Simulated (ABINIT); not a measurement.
Planning a run of ABINIT 10.8.3.22 (patched build) on Ca2Pb (Fm-3m). The input:

```
acell 3*1.0 Angstrom
rprim 
  0.000000000000 3.801573480000 3.801573480000
  3.801573480000 0.000000000000 3.801573480000
  3.801573480000 3.801573480000 0.000000000000
ntypat 2
znucl 20 82
natom 3
typat 1 1 2
xred 
  0.750000000000 0.750000000000 0.750000000000
  0.250000000000 0.250000000000 0.250000000000
  0.000000000000 0.000000000000 0.000000000000
pp_dirpath "pseudos"
pseudos "Ca.upf, Pb.upf"
ecut 30
ngkpt 2 2 2
nshiftk 1
shiftk 0 0 0
kptopt 1
chksymbreak 0
istwfk *1
occopt 1
irdwfk 1
optdriver 4
nband 99
gwcalctyp 0
ecutsigx 30
symsigma 1
nkptgw 3
kptgw 
  0.5000000000 0.0000000000 0.0000000000
  0.5000000000 0.5000000000 0.0000000000
  0.0000000000 0.0000000000 0.0000000000
bdgw 
  16 20
  16 19
  15 20
ecuteps 4.5
irdscr 1
ppmodel 1
gw_icutcoul 0
indata_prefix "in"
outdata_prefix "out"
tmpdata_prefix "tmp"
```

```sh
abinit run.abi > log
```

Question: Estimate wall time and host memory on 1 MPI rank of Intel Xeon Platinum 8375C at 2.90GHz (Ice Lake), shared host.

It took 31 s; on shared hardware allow 15 s to 61 s. Peak host memory was 0.37 GiB.

[Paths, hosts, dates, memory and timing lines, banners, echoed tables and standing remarks are left out of the program output.]

[Logs are printed without paths, hosts, clocks, repeated set-up lines and the standing remarks that a program may print on its own settings, such as how far it seeks lower states.]

[Runs of the session that timed out or met a known fault of the program may be left out.]

[Hosts, paths, dates, database ids (printed as entryN), source tags and the programs' standing remarks are cut or masked in the printed files.]

[G0W0 gaps are taken among the corrected bands and points alone; a level outside them can change the order at an edge.]

[Where the unnamed code stands beside ABINIT at settings called matched, ABINIT's density can come from a denser mesh and the files from another edition; pairs whose starting gaps differed by over 0.03 eV were left out, so agreement reads better than it is.]
